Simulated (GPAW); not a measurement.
# Ba2Fe2Se2OF2: which magnetic order is lowest, part 2 of 2

Wanted: the moments of Ba2Fe2Se2OF2 and the energy of each order that was tried.

GPAW 26.7.0; PBE with U = 4.5 eV on Fe d; plane waves with GPAW's PAW setups, scalar-relativistic.

So far. Step 2 (Start 1: ferro ++): After 15 cycles the largest moment stands at 3.58 μB.

## Step 3: Run 2 (antiferro +-)

An opposed order shows whether the pairs that it reverses prefer unlike signs.

Contents of order2.py:

```python
import json
import numpy as np
from ase import Atoms
from ase.parallel import paropen, parprint
from gpaw import GPAW

atoms = Atoms(['Ba', 'Ba', 'Fe', 'Fe', 'Se', 'Se', 'O', 'F', 'F'],
    cell=[[-2.0973, 2.0973, 9.761],
         [2.0973, -2.0973, 9.761],
         [2.0973, 2.0973, -9.761]],
    scaled_positions=[[0.669425, 0.669425, 0.0],
         [0.330575, 0.330575, 0.0],
         [0.0, 0.5, 0.5],
         [0.5, 0.0, 0.5],
         [0.08982, 0.08982, 0.0],
         [0.91018, 0.91018, 0.0],
         [0.5, 0.5, 0.0],
         [0.25, 0.75, 0.5],
         [0.75, 0.25, 0.5]],
    pbc=True,
    magmoms=[0.0, 0.0, 4.0, -4.0, 0.0, 0.0, 0.0, 0.0, 0.0])
atoms.calc = GPAW(mode={'name': 'pw', 'ecut': 700},
    xc='PBE',
    kpts={'size': (8, 8, 8), 'gamma': True},
    occupations={'name': 'fermi-dirac', 'width': 0.05},
    convergence={'density': 1e-05, 'energy': 1e-05},
    maxiter=200,
    setups={'Fe': ':d,4.5'},
    symmetry={'tolerance': 1e-4},
    txt='order2.txt')
e = atoms.get_potential_energy(force_consistent=True)
res = {'free_energy': e, 'energy_sigma0': atoms.get_potential_energy(), 'fermi_energy': atoms.calc.get_fermi_level()}
res['moments'] = atoms.get_magnetic_moments().tolist()
res['total'] = atoms.get_magnetic_moment()
parprint('site moments (muB):', np.round(res['moments'], 3))
parprint(f"total moment: {res['total']:.3f} muB")
parprint(f'free energy: {e:.6f} eV')
atoms.calc.write('order2.gpw')
with paropen('results.json', 'w') as f:
    json.dump(res, f)
```

Launch:

```console
> OMP_NUM_THREADS=1 mpirun -n 4 gpaw python order2.py > order2.log
```

Log:

```text
UserWarning: The angles between your unit-cell vectors are 156.3, 156.3 and 33.8 degrees.  Results may be wrong!  Please Niggli-reduce your unit-cell so that the angles are closer to 90 degrees:

  from ase.build import niggli_reduce
  niggli_reduce(atoms)

UserWarning: The angles between your unit-cell vectors are 156.3, 156.3 and 33.8 degrees.  Results may be wrong!  Please Niggli-reduce your unit-cell so that the angles are closer to 90 degrees:

  from ase.build import niggli_reduce
  niggli_reduce(atoms)

UserWarning: The angles between your unit-cell vectors are 156.3, 156.3 and 33.8 degrees.  Results may be wrong!  Please Niggli-reduce your unit-cell so that the angles are closer to 90 degrees:

  from ase.build import niggli_reduce
  niggli_reduce(atoms)

UserWarning: The angles between your unit-cell vectors are 156.3, 156.3 and 33.8 degrees.  Results may be wrong!  Please Niggli-reduce your unit-cell so that the angles are closer to 90 degrees:

  from ase.build import niggli_reduce
  niggli_reduce(atoms)

site moments (muB): [ 0.     0.     3.562 -3.562 -0.    -0.    -0.     0.     0.   ]
total moment: 0.000 muB
free energy: -53.529476 eV

--- order2.txt ---
Input parameters:
  mode=PW(ecut=700),
  convergence={'density': 1e-05, 'energy': 1e-05},
  kpts=MonkhorstPack(size=(8, 8, 8), gamma=True),
  maxiter=200,
  occupations=Occupations(name='fermi-dirac', width=0.05),
  setups={'Fe': ':d,4.5'},
  symmetry=Symmetry(tolerance=0.0001),
  xc=XC(name='PBE')

Diagonalizing LCAO Hamiltonian
Converting LCAO to pw mode

       Se

       Ba

       O

       Ba
         F
            F

       Se
         Fe
            Fe

Atoms  # Å, Bohr magnetons
|   | symbol |         x |         y |         z |    initial magnetic moments |
|---|--------|-----------|-----------|-----------|-----------------------------|
| 0 |     Ba |  0.000000 | -0.000000 | 13.068515 | ( 0.0000,  0.0000,  0.0000) |
| 1 |     Ba | -0.000000 |  0.000000 |  6.453485 | ( 0.0000,  0.0000,  0.0000) |
| 2 |     Fe |  2.097300 |  0.000000 |  0.000000 | ( 0.0000,  0.0000,  4.0000) |
| 3 |     Fe |  0.000000 |  2.097300 |  0.000000 | ( 0.0000,  0.0000, -4.0000) |
| 4 |     Se | -0.000000 |  0.000000 |  1.753466 | ( 0.0000,  0.0000,  0.0000) |
| 5 |     Se |  0.000000 | -0.000000 | 17.768534 | ( 0.0000,  0.0000,  0.0000) |
| 6 |      O |  0.000000 |  0.000000 |  9.761000 | ( 0.0000,  0.0000,  0.0000) |
| 7 |      F |  2.097300 |  0.000000 |  4.880500 | ( 0.0000,  0.0000,  0.0000) |
| 8 |      F |  0.000000 |  2.097300 |  4.880500 | ( 0.0000,  0.0000,  0.0000) |

Unit cell  # Å
| periodic |         x |         y |         z |   lengths |     angles |
|----------|-----------|-----------|-----------|-----------|------------|
|      yes | -2.097300 |  2.097300 |  9.761000 | 10.201689 | 156.272670 |
|      yes |  2.097300 | -2.097300 |  9.761000 | 10.201689 | 156.272670 |
|      yes |  2.097300 |  2.097300 | -9.761000 | 10.201689 |  33.804423 |

Number of symmetries: 8

BZ-sampling:
  Number of BZ points: 512
  Number of IBZ points: 95

  Monkhorst-Pack size: [8, 8, 8]
  Monkhorst-Pack shift: [0.0625, 0.0625, 0.0625]

Plane wave coefficients: 7252
Cutoff: 700.0 eV

Spin-components: 2 (collinear spins)
Bands:           45
Projectors:      49
Spin-degeneracy: 1
Datatype:        complex128

Parallelization:
  kpt:    4
  domain: 1
  band:   1

Density:
  Valence electrons: 68.0
  Components: 2
  Grid points: [63 63 63]
  Charge: 0.0  # |e|

Potential:
  Grid points: [63 63 63]

[... setups left out ...]
Reference energy: -651470.672355  # eV

eigensolver:
  PPCG
  Converge bands: occupied
  niter=2

density mixing:
  MSR1-Mixer
  Pratt-step length: 0.05
  Maximum mixing coefficient: 0.75
  Old densities: 10
  SVD Regularization: 0.005
  Good broyden scale: 1.0
  Trust region scale: 1.0
  Backstep threshold: 4.0
  History deletion threshold: 6.0
  Fourier metric: weight=20.0, sigma=0.015

occupation numbers:
  Fermi-Dirac:
    width: 0.0500  # eV

poisson solver:
  ecut: 5600.0  # eV

xc functional:
  name: PBE with 2 nearest neighbor stencil

convergence criteria:
- Maximum integral of absolute [dens]ity change: 1e-05 electrons / valence electron
- Maximum [total energy] change in last 3 cyles: 1e-05 eV / valence electron
- Maximum integral of absolute [eigenst]ate change: 4e-08 eV^2 / valence electron
maximum number of iterations: 200

SCF iterations
|iter     |      energy | eigst |  dens |  magmom |
|---------|-------------|-------|-------|---------|
|iter:   1|       0s |  -52.541483 | +0.14 |       |  +0.0000|
|iter:   2|      90s |  -52.207295 | -1.00 | -1.04 |  +0.0000|
|iter:   3|     182s |  -53.153031 | -0.31 | -1.08 |  -0.0000|
|iter:   4|     282s |  -52.868874 | -1.12 | -1.23 |  -0.0000|
|iter:   5|     381s |  -53.325577 | -1.78 | -1.49 |  -0.0000|
|iter:   6|     479s |  -53.511113 | -2.13 | -1.82 |  -0.0000|
|iter:   7|     576s |  -53.525784 | -3.20 | -2.37 |  -0.0000|
|iter:   8|     673s |  -53.528842 | -3.66 | -2.69 |  -0.0000|
|iter:   9|     775s |  -53.529069 | -4.33 | -3.02 |  +0.0000|
|iter:  10|     881s |  -53.529250c| -5.10 | -3.33 |  +0.0000|
|iter:  11|     980s |  -53.529394c| -5.06 | -3.66 |  -0.0000|
|iter:  12|    1070s |  -53.529465c| -5.11 | -3.86 |  -0.0000|
|iter:  13|    1146s |  -53.529475c| -5.76 | -3.99 |  -0.0000|
|iter:  14|    1220s |  -53.529476c| -6.81 | -4.35 |  -0.0000|
|iter:  15|    1306s |  -53.529476c| -7.57c| -4.74 |  +0.0000|
|iter:  16|    1348s |  -53.529476c| -7.80c| -5.04c|  +0.0000|

Converged in 16 steps
Energy contributions relative to reference atoms: (reference = -651470.672355)

Energy contributions:
  Kinetic:         117.464722
  Coulomb:        -102.399838
  Zero:              0.264760
  External:          0.000000
  Xc:              -68.859119
  Entropy:          -0.000000
  Spinorbit:         0.000000
  ----------------------------
  Free energy:     -53.529476
  Extrapolated:    -53.529476

dipole moment: (-46.695685, -46.695685, 170.662473)  # |e|*Ang

Total magnetic moment: (0.000000, 0.000000, 0.000000)

Local magnetic moments
|        x |        y |         z |
|----------|----------|-----------|
| 0.000000 | 0.000000 |  0.000000 |  # Ba   0
| 0.000000 | 0.000000 |  0.000000 |  # Ba   1
| 0.000000 | 0.000000 |  3.562115 |  # Fe   2
| 0.000000 | 0.000000 | -3.562115 |  # Fe   3
| 0.000000 | 0.000000 | -0.000000 |  # Se   4
| 0.000000 | 0.000000 | -0.000000 |  # Se   5
| 0.000000 | 0.000000 | -0.000000 |  # O    6
| 0.000000 | 0.000000 |  0.000000 |  # F    7
| 0.000000 | 0.000000 |  0.000000 |  # F    8

Fermi level: 8.294
Eigenvalues  # (at kpt = [0.000, 0.000, 0.000])
| band index |      eig [eV] | occ [0-1] |      eig [eV] | occ [0-1] |
|------------|---------------|-----------|---------------|-----------|
|          0 |       -19.835 |     1.000 |       -19.835 |     1.000 |
|        ... |               |           |               |           |
|         26 |         3.821 |     1.000 |         3.821 |     1.000 |
|         27 |         4.134 |     1.000 |         4.134 |     1.000 |
|         28 |         5.514 |     1.000 |         5.514 |     1.000 |
|         29 |         5.711 |     1.000 |         5.711 |     1.000 |
|         30 |         5.805 |     1.000 |         5.805 |     1.000 |
|         31 |         5.833 |     1.000 |         5.833 |     1.000 |
|         32 |         6.072 |     1.000 |         6.072 |     1.000 |
|         33 |         6.450 |     1.000 |         6.450 |     1.000 |
|         34 |         9.556 |     0.000 |         9.556 |     0.000 |
|         35 |         9.601 |     0.000 |         9.601 |     0.000 |
|         36 |         9.880 |     0.000 |         9.880 |     0.000 |
|         37 |         9.942 |     0.000 |         9.942 |     0.000 |
|         38 |        10.212 |     0.000 |        10.212 |     0.000 |
|         39 |        10.712 |     0.000 |        10.712 |     0.000 |
|         40 |        11.289 |     0.000 |        11.289 |     0.000 |
|         41 |        11.781 |     0.000 |        11.781 |     0.000 |
|        ... |               |           |               |           |
|         44 |        13.195 |     0.000 |        13.195 |     0.000 |

Gap: 2.766 eV
Transition (v -> c):
  (s=1, k=22, n=33, [0.25, 0.25, 0.25]) -> (s=1, k=94, n=34, [0.50, 0.50, 0.50])
Direct/indirect transitions are different
Direct gap: 2.828 eV
Transition at: (s=1, k=94, n=33, [0.50, 0.50, 0.50])
```

The job ended after 25 min (4 MPI ranks of Intel Xeon 6975P-C (Granite Rapids), shared host; peak memory 4.3 GiB; 1.7 h of CPU time).

Spin moment in the augmentation sphere by atom:

| atom | spin moment in the augmentation sphere (μB) |
| --- | --- |
| Ba1 | 0.00 |
| Ba2 | 0.00 |
| Fe3 | 3.56 |
| Fe4 | -3.56 |
| Se5 | 0.00 |
| Se6 | 0.00 |
| O7 | 0.00 |
| F8 | 0.00 |
| F9 | 0.00 |

Read from the output:

| Quantity | Value |
| --- | --- |
| magnetization | 0 μB |
| final state | antiferromagnetic |

It lies 33.3 meV a seeded atom under the first start, and its largest moment is 3.56 μB against 3.58 μB.

## Step 4: Run 3 (no spin polarisation)

This run holds no moments, which gives a state to set the others against.

nospin.py is the script of step 3 with these lines changed:

```diff
@@ -19,4 +19,3 @@
          [0.75, 0.25, 0.5]],
-    pbc=True,
-    magmoms=[0.0, 0.0, 4.0, -4.0, 0.0, 0.0, 0.0, 0.0, 0.0])
+    pbc=True)
 atoms.calc = GPAW(mode={'name': 'pw', 'ecut': 700},
@@ -29,11 +28,7 @@
     symmetry={'tolerance': 1e-4},
-    txt='order2.txt')
+    txt='nospin.txt')
 e = atoms.get_potential_energy(force_consistent=True)
 res = {'free_energy': e, 'energy_sigma0': atoms.get_potential_energy(), 'fermi_energy': atoms.calc.get_fermi_level()}
-res['moments'] = atoms.get_magnetic_moments().tolist()
-res['total'] = atoms.get_magnetic_moment()
-parprint('site moments (muB):', np.round(res['moments'], 3))
-parprint(f"total moment: {res['total']:.3f} muB")
 parprint(f'free energy: {e:.6f} eV')
-atoms.calc.write('order2.gpw')
+atoms.calc.write('nospin.gpw')
 with paropen('results.json', 'w') as f:
```

Launch:

```console
> OMP_NUM_THREADS=1 mpirun -n 4 gpaw python nospin.py > nospin.log
```

Log:

```text
UserWarning: The angles between your unit-cell vectors are 156.3, 156.3 and 33.8 degrees.  Results may be wrong!  Please Niggli-reduce your unit-cell so that the angles are closer to 90 degrees:

  from ase.build import niggli_reduce
  niggli_reduce(atoms)

[...]
|         39 |        10.340 |     0.000 |
|         40 |        10.376 |     0.000 |
|         41 |        11.618 |     0.000 |
|        ... |               |           |
|         44 |        13.459 |     0.000 |

Gap: 1.696 eV
Transition (v -> c):
  (s=0, k=14, n=33, [0.25, 0.25, 0.25]) -> (s=0, k=58, n=34, [0.50, 0.50, 0.50])
Direct/indirect transitions are different
Direct gap: 1.977 eV
Transition at: (s=0, k=14, n=33, [0.25, 0.25, 0.25])

[key lines of the parts left out:]
Free energy:     -48.549973
Converged in 15 steps
dipole moment: (-46.692454, -46.692454, 170.641890)  # |e|*Ang
Fermi level: 7.941
```

Run time: 6.6 min. Hardware: 4 MPI ranks; peak memory 2.9 GiB.

This step gave:

```
final state : non-magnetic (no spin polarisation)
```

It lies 2456 meV a seeded atom over the first start.

## Step 5: Ranking

These are free energies at a smearing of 0.05 eV, so its entropy term is in the differences. They are divided by the number of seeded atoms, so that cells of unlike size compare.

Orders:

| start | final state | typed order kept | energy over the lowest (meV a seeded atom) | largest site moment (μB) | net moment (μB a primitive cell) | mesh matched | CPU time (s) |
| --- | --- | --- | --- | --- | --- | --- | --- |
| ferro ++ | ferromagnetic | yes | 33.29 | 3.581 | 8 | yes | 3475 |
| antiferro +- | antiferromagnetic | yes | 0 | 3.562 | 0 | yes | 5964 |
| no spin polarisation | non-magnetic | - | 2490 | 0 | 0 | yes | 1581 |

## Step 6: Outcome

- lowest state found: antiferromagnetic (typed antiferro +-)
- largest site moment: 3.56 μB
- next state: ferromagnetic, 33.3 meV a seeded atom higher
- run without spin seeds, over the lowest: 2490 meV a seeded atom

The lowest state found is antiferromagnetic, reached from the start antiferro +-, with moments up to 3.56 μB. The next state costs 33 meV a seeded atom. Only 3 starts are shown; other collinear patterns, canted and longer-period orders are not. Under a U a part-filled d shell can order its orbitals; no such lower state was searched for, and the cell's symmetry can forbid it.

[Logs and program files are shortened in this print: banners, set-up blocks, solver, clock and traceback lines can be left out without a mark of their own.]

[Logs are printed without paths, hosts, clocks, repeated set-up lines and the standing remarks that a program may print on its own settings, such as how far it seeks lower states.]

[Hosts, paths, dates, database ids (printed as entryN), source tags and the programs' standing remarks are cut or masked in the printed files.]

[Where a cell is said to come from a database of computed structures, the database is the Materials Project.]
